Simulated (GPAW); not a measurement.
# Cost against accuracy in the optics of PbO (Litharge)

Aim: to see which settings the spectrum of PbO (Litharge) depends on, and what each costs. The cell comes from an older database entry, whose edges can differ from later determinations, mostly by under a per cent.

Calculated with GPAW 26.7.0; DFT, PBE, plane-wave PAW (GPAW data sets), scalar-relativistic, RPA, optical limit.

This is a report of a sequence of runs, with most program output left out.

The database entry behind the starting cell differs from later determinations by our own check (an axis about 0.4 % long against later determinations), so it need not match the best structure at ambient conditions.

## (1) The structure

It takes space group P4/nmm (No. 129, tetragonal). The conventional cell has a = 3.990 Å, b = 3.990 Å, c = 5.010 Å, α = 90.00°, β = 90.00°, γ = 90.00°. Nearest to Pb lie 4 O at 2.33 Å. O has 4 Pb at 2.33 Å nearest. Farther neighbours and most contacts between anions are not listed.

## (2) Ground state

The self-consistent density comes first; it also tells whether there is a gap, which decides the occupations and the need for a Drude term.

This step: DFT, PBE, plane-wave PAW (GPAW data sets), scalar-relativistic, ground state (GPAW 26.7.0).

Contents of gs.py:

```python
from ase import Atoms
from ase.dft.bandgap import bandgap
from gpaw import GPAW, PW, FermiDirac

atoms = Atoms(['Pb', 'Pb', 'O', 'O'],
              cell=[[3.990000000000, 0.000000000000, 0.000000000000],
                    [0.000000000000, 3.990000000000, 0.000000000000],
                    [0.000000000000, 0.000000000000, 5.010000000000]],
              scaled_positions=[[0.500000000000, 0.000000000000, 0.760000000000],
                                [0.000000000000, 0.500000000000, 0.240000000000],
                                [0.500000000000, 0.500000000000, 0.000000000000],
                                [0.000000000000, 0.000000000000, 0.000000000000]],
              pbc=[True, True, True])
atoms.calc = GPAW(mode=PW(500), xc='PBE', kpts={'size': (6, 6, 5), 'gamma': True},
                  occupations=FermiDirac(0.05), maxiter=150, txt='gs.txt')
print('energy (eV)', atoms.get_potential_energy())
print('Fermi level (eV)', atoms.calc.get_fermi_level())
print('valence electrons', atoms.calc.get_number_of_electrons())
print('gap (eV)', bandgap(atoms.calc, output=None)[0])
print('direct gap (eV)', bandgap(atoms.calc, direct=True, output=None)[0])
atoms.calc.write('gs.gpw')
```

Run with:

```
> OMP_NUM_THREADS=1 python gs.py
```

It took 55 s on 1 thread of Arm Neoverse N1, shared host; peak memory 0.18 GiB.

This step gave:

| Item | Value |
| --- | --- |
| energy | -21.57 eV |
| Fermi energy | 6.213 eV |
| gap on the k-mesh | 1.127 eV |
| direct gap on the mesh | 2.117 eV |
| electrons | 40 |

There is a gap, 1.13 eV on this mesh (points off the mesh can give less), so no carriers' term is needed.

## (3) Bands for the response

At the fixed density, many empty bands are solved on the mesh of the response, since the spectrum sums over them.

This step: DFT, PBE, plane-wave PAW (GPAW data sets), scalar-relativistic, bands at fixed density (GPAW 26.7.0).

Contents of nscf.py:

```python
from ase.dft.bandgap import bandgap
from gpaw import GPAW, FermiDirac

calc = GPAW('gs.gpw').fixed_density(kpts={'size': (8, 8, 6), 'gamma': True}, nbands=84, convergence={'bands': 78},
                                    occupations=FermiDirac(0.001), txt='nscf.txt')
print('gap (eV)', bandgap(calc, output=None)[0])
print('direct gap (eV)', bandgap(calc, direct=True, output=None)[0])
print('top band over the Fermi level (eV)', min(calc.get_eigenvalues(kpt=k)[77] for k in range(len(calc.get_ibz_k_points()))) - calc.get_fermi_level())
calc.write('full.gpw', mode='all')
```

Run with:

```
> OMP_NUM_THREADS=1 python nscf.py
```

It took 10 min on 1 thread; peak memory 0.35 GiB.

Read-outs, printed or worked out from the files:

```
gap on the k-mesh : 1.126 eV
```

## (4) Dielectric function, RPA

Local fields let the induced charge screen the field inside the cell, which as a rule lowers ε, most along directions where the density is uneven.

This step: DFT, PBE, plane-wave PAW (GPAW data sets), scalar-relativistic, RPA, optical limit (GPAW 26.7.0).

Contents of df.py:

```python
from gpaw.response.df import DielectricFunction

df = DielectricFunction('full.gpw', frequencies={'type': 'nonlinear', 'domega0': 0.03, 'omega2': 8},
                        ecut=50,
                        eta=0.15,
                        nbands=78,
                        txt='df.txt')
for direction in ['x', 'z']:
    df.get_dielectric_function(xc='RPA', direction=direction, filename=f'df_{direction}.csv')
```

Run with:

```
> OMP_NUM_THREADS=1 python df.py
```

Elapsed: 84 s, on 1 thread; peak memory 0.32 GiB.

This step gave:

- electronic dielectric constant ε∞, mean over x, y and z (by symmetry where fewer were run): 6.338
- main peak of Im epsilon, first axis: 4.005 eV

Values under the direct gap are tails of Lorentzian lines. Im ε against photon energy; read off at these points:

```tsv
photon energy (eV)	E ∥ x	E ∥ z
0.000	0	0
0.250	0.0202	0.0176
0.500	0.0415	0.0361
0.750	0.0653	0.0566
1.000	0.0936	0.0807
1.250	0.130	0.111
1.500	0.181	0.151
1.750	0.269	0.210
2.000	0.518	0.316
2.250	0.709	0.613
2.500	1.20	0.971
2.750	2.02	2.04
3.000	3.20	2.82
3.250	4.66	4.61
3.500	7.76	5.10
3.750	10.0	6.55
4.000	11.0	9.08
4.250	8.88	10.0
4.500	10.3	12.4
4.562	10.4	12.3
4.750	8.84	9.92
5.000	6.07	7.22
5.250	5.59	4.60
5.500	5.99	4.96
5.750	5.04	4.52
6.000	5.26	3.94
6.250	5.13	3.24
6.500	5.45	3.35
6.750	5.66	4.13
7.000	4.33	4.58
7.250	3.52	4.19
7.500	3.01	3.89
7.750	2.53	3.10
8.000	2.38	2.24
8.250	2.29	1.77
8.500	2.37	1.63
8.750	2.31	1.44
9.000	2.21	1.37
9.250	1.97	1.38
9.500	1.98	1.34
9.750	2.20	1.26
10.000	2.23	1.35
10.250	2.31	1.50
10.500	2.11	1.83
10.750	1.98	2.00
11.000	1.76	1.69
11.250	1.44	1.52
11.500	1.16	1.41
11.750	1.05	1.22
12.000	0.878	1.03
12.250	0.782	0.993
12.500	0.915	0.888
12.750	0.794	0.705
13.000	0.790	0.714
13.250	0.726	0.635
13.500	0.852	0.546
13.750	0.948	0.531
```

## (5) Scissors of 0.4 eV

The gap is opened by hand; the transitions move up and the static response falls.

df.py, as its differences from that of step 4:

```diff
@@ -6,2 +6,3 @@
                         nbands=78,
+                        eshift=0.4,
                         txt='df.txt')
```

Run with:

```
> OMP_NUM_THREADS=1 python df.py
```

Elapsed: 69 s, on 1 thread; peak memory 0.32 GiB.

Read-outs, printed or worked out from the files:

| Quantity | Value |
| --- | --- |
| electronic dielectric constant ε∞, mean over x, y and z (by symmetry where fewer were run) | 5.952 |
| main peak of Im epsilon, first axis | 4.405 eV |

The runs together, line E ∥ x. The Im ε, E ∥ x by photon energy; read off at these points:

```tsv
photon energy (eV)	base run	scissors of 0.4 eV
0.00	0	0
0.50	0.0415	0.0307
1.00	0.0936	0.0673
1.50	0.181	0.120
2.00	0.518	0.219
2.50	1.20	0.690
3.00	3.20	1.43
3.50	7.76	3.96
4.00	11.0	8.72
4.42	9.69	11.0
4.50	10.3	10.5
4.56	10.4	9.75
5.00	6.07	10.3
5.50	5.99	5.93
6.00	5.26	5.93
6.50	5.45	5.24
7.00	4.33	5.61
7.50	3.01	3.81
8.00	2.38	2.70
8.50	2.37	2.30
9.00	2.21	2.40
9.50	1.98	2.06
10.00	2.23	2.06
10.50	2.11	2.34
11.00	1.76	2.06
11.50	1.16	1.60
12.00	0.878	1.11
12.50	0.915	0.804
13.00	0.790	0.889
13.50	0.852	0.792
```

ε∞ goes from 6.34 to 5.95 and the main peak goes from 4.01 to 4.40 eV, at about the same cost with the bands' step included (this step alone took 69 s, against 84 s).

## (6) Scissors of 0.8 eV

df.py, as its differences from that of step 5:

```diff
@@ -6,3 +6,3 @@
                         nbands=78,
-                        eshift=0.4,
+                        eshift=0.8,
                         txt='df.txt')
```

Run with:

```
> OMP_NUM_THREADS=1 python df.py
```

Wall time 75 s (1 thread); peak memory 0.32 GiB.

This step gave:

```
electronic dielectric constant ε∞, mean over x, y and z (by symmetry where fewer were run) : 5.625
main peak of Im epsilon, first axis                                                        : 4.801 eV
```

The runs together, line E ∥ x. Im ε, E ∥ x against photon energy; read off at these points:

```tsv
photon energy (eV)	base run	scissors of 0.8 eV
0.00	0	0
0.50	0.0415	0.0236
1.00	0.0936	0.0506
1.50	0.181	0.0863
2.00	0.518	0.142
2.50	1.20	0.263
3.00	3.20	0.724
3.50	7.76	1.80
4.00	11.0	4.37
4.50	10.3	9.60
4.56	10.4	10.1
4.79	8.35	11.1
5.00	6.07	9.31
5.50	5.99	9.46
6.00	5.26	5.77
6.50	5.45	5.33
7.00	4.33	5.09
7.50	3.01	5.80
8.00	2.38	3.57
8.50	2.37	2.58
9.00	2.21	2.30
9.50	1.98	2.36
10.00	2.23	2.01
10.50	2.11	2.17
11.00	1.76	2.36
11.50	1.16	2.01
12.00	0.878	1.50
12.50	0.915	1.08
13.00	0.790	0.775
13.50	0.852	0.827
```

ε∞ goes from 6.34 to 5.62 and the main peak goes from 4.01 to 4.80 eV, at about the same cost with the bands' step included (this step alone took 75 s, against 84 s).

The most distinct maxima of the Im ε, E ∥ x (base run) lie at 4.02 and 4.56 eV, the highest at 4.02 eV. 

## (7) Scissors of 1.2 eV

df.py, as its differences from that of step 6:

```diff
@@ -6,3 +6,3 @@
                         nbands=78,
-                        eshift=0.8,
+                        eshift=1.2,
                         txt='df.txt')
```

Run with:

```
> OMP_NUM_THREADS=1 python df.py
```

Elapsed: 71 s, on 1 thread; peak memory 0.32 GiB.

Numbers from this step:

* electronic dielectric constant ε∞, mean over x, y and z (by symmetry where fewer were run): 5.343
* main peak of Im epsilon, first axis: 5.205 eV

The runs together, line E ∥ x. Table of Im ε, E ∥ x by photon energy; read off at these points:

```tsv
photon energy (eV)	base run	scissors of 1.2 eV
0.00	0	0
0.50	0.0415	0.0186
1.00	0.0936	0.0394
1.50	0.181	0.0654
2.00	0.518	0.102
2.50	1.20	0.164
3.00	3.20	0.319
3.50	7.76	0.758
4.00	11.0	2.21
4.50	10.3	5.11
4.56	10.4	5.74
5.00	6.07	10.4
5.22	5.68	11.1
5.50	5.99	8.95
6.00	5.26	8.31
6.50	5.45	5.51
7.00	4.33	4.98
7.50	3.01	5.30
8.00	2.38	5.45
8.50	2.37	3.51
9.00	2.21	2.53
9.50	1.98	2.31
10.00	2.23	2.32
10.50	2.11	1.97
11.00	1.76	2.22
11.50	1.16	2.28
12.00	0.878	2.01
12.50	0.915	1.40
13.00	0.790	1.03
13.50	0.852	0.818
```

ε∞ goes from 6.34 to 5.34 and the main peak goes from 4.01 to 5.20 eV, at about the same cost with the bands' step included (this step alone took 71 s, against 84 s).

## (8) Scissors of 1.6 eV

A scissors shift moves all empty bands up rigidly, as a cheap stand-in for the quasiparticle correction.

df.py, as its differences from that of step 7:

```diff
@@ -6,3 +6,3 @@
                         nbands=78,
-                        eshift=1.2,
+                        eshift=1.6,
                         txt='df.txt')
```

Run with:

```
> OMP_NUM_THREADS=1 python df.py
```

Wall time 71 s (1 thread); peak memory 0.32 GiB.

This step gave:

| Property | Result |
| --- | --- |
| electronic dielectric constant ε∞, mean over x, y and z (by symmetry where fewer were run) | 5.098 |
| main peak of Im epsilon, first axis | 5.603 eV |

The runs together, line E ∥ x. Table of Im ε, E ∥ x by photon energy; read off at these points:

```tsv
photon energy (eV)	base run	scissors of 1.6 eV
0.00	0	0
0.50	0.0415	0.0150
1.00	0.0936	0.0314
1.50	0.181	0.0513
2.00	0.518	0.0776
2.50	1.20	0.117
3.00	3.20	0.186
3.50	7.76	0.403
4.00	11.0	0.940
4.50	10.3	2.51
4.56	10.4	2.87
5.00	6.07	6.30
5.50	5.99	10.8
5.61	5.88	11.1
6.00	5.26	9.60
6.50	5.45	6.98
7.00	4.33	5.64
7.50	3.01	5.10
8.00	2.38	5.48
8.50	2.37	4.88
9.00	2.21	3.37
9.50	1.98	2.51
10.00	2.23	2.35
10.50	2.11	2.34
11.00	1.76	1.97
11.50	1.16	2.22
12.00	0.878	2.21
12.50	0.915	1.97
13.00	0.790	1.28
13.50	0.852	0.964
```

ε∞ goes from 6.34 to 5.10 and the main peak goes from 4.01 to 5.60 eV, at about the same cost with the bands' step included (this step alone took 71 s, against 84 s).

The most distinct maxima of the Im ε, E ∥ x (base run) lie at 4.02 and 4.56 eV, the highest at 4.02 eV. 

## (9) Scissors of 2 eV

df.py, as its differences from that of step 8:

```diff
@@ -6,3 +6,3 @@
                         nbands=78,
-                        eshift=1.6,
+                        eshift=2.0,
                         txt='df.txt')
```

Run with:

```
> OMP_NUM_THREADS=1 python df.py
```

It took 71 s on 1 thread; peak memory 0.32 GiB.

Numbers from this step:

- electronic dielectric constant ε∞, mean over x, y and z (by symmetry where fewer were run): 4.882
- main peak of Im epsilon, first axis: 6.004 eV

The runs together, line E ∥ x. The Im ε, E ∥ x by photon energy; read off at these points:

```tsv
photon energy (eV)	base run	scissors of 2 eV
0.00	0	0
0.50	0.0415	0.0123
1.00	0.0936	0.0256
1.50	0.181	0.0412
2.00	0.518	0.0609
2.50	1.20	0.0883
3.00	3.20	0.131
3.50	7.76	0.211
4.00	11.0	0.544
4.50	10.3	1.23
4.56	10.4	1.36
5.00	6.07	3.23
5.50	5.99	7.80
6.00	5.26	11.1
6.50	5.45	10.4
7.00	4.33	6.15
7.50	3.01	6.05
8.00	2.38	5.29
8.50	2.37	5.49
9.00	2.21	4.37
9.50	1.98	3.05
10.00	2.23	2.42
10.50	2.11	2.40
11.00	1.76	2.24
11.50	1.16	2.01
12.00	0.878	2.27
12.50	0.915	2.15
13.00	0.790	1.80
13.50	0.852	1.18
```

ε∞ goes from 6.34 to 4.88 and the main peak goes from 4.01 to 6.00 eV, at about the same cost with the bands' step included (this step alone took 71 s, against 84 s).

The most distinct maxima of the Im ε, E ∥ x (base run) lie at 4.02 and 4.56 eV, the highest at 4.02 eV. 

## (10) Runs side by side

Times include the step that made the bands; memory is that of the last step alone.

Times are for 1 thread of Arm Neoverse N1, shared host. The runs compared:

```tsv
no.	run	electronic dielectric constant ε∞, mean over x, y and z (by symmetry where fewer were run)	main peak of Im epsilon, first axis (eV)	time	memory (GiB)
1	dielectric function, RPA	6.338	4.005	12 min	0.32
2	scissors of 0.4 eV	5.952	4.405	11 min	0.32
3	scissors of 0.8 eV	5.625	4.801	11 min	0.32
4	scissors of 1.2 eV	5.343	5.205	11 min	0.32
5	scissors of 1.6 eV	5.098	5.603	11 min	0.32
6	scissors of 2 eV	4.882	6.004	11 min	0.32
```

## (11) Outcome

```
electronic dielectric constant ε∞, mean over x, y and z (by symmetry where fewer were run) (RPA) : 6.34
main peak of Im epsilon, first axis                                                              : 4.01 eV
```

ε∞ moves most in “scissors of 2 eV” (-23 %), “scissors of 1.6 eV” (-20 %) and “scissors of 1.2 eV” (-16 %). On the mesh the gap is 1.13 eV and the least direct gap 2.12 eV, so on this mesh the band edges lie at different points. Across the runs of step 10 the electronic dielectric constant ε∞, mean over x, y and z (by symmetry where fewer were run) runs from 4.88 (scissors of 2 eV) to 6.34 (dielectric function, RPA). Excitons and phonon-assisted transitions are missing; PBE gaps are as a rule too small, which pulls the onset down and ε∞ up, while the missing spin-orbit coupling works the other way with such heavy atoms. Spin-orbit coupling is left out although heavy atoms are present. The sum runs over mesh points, so small or evenly spaced maxima can still be ripples of the mesh. In this version of GPAW the matrix elements of the optical limit are incomplete, which can lower ε − 1 by up to a tenth where first-row anions or d states rule, and shift it by more in d metals.

[Machine, clock and banner lines and Python warnings are left out of the logs.]

[Logs are printed without paths, hosts, clocks, repeated set-up lines and the standing remarks that a program may print on its own settings, such as how far it seeks lower states.]

[Hosts, paths, dates, database ids (printed as entryN), source tags and the programs' standing remarks are cut or masked in the printed files.]
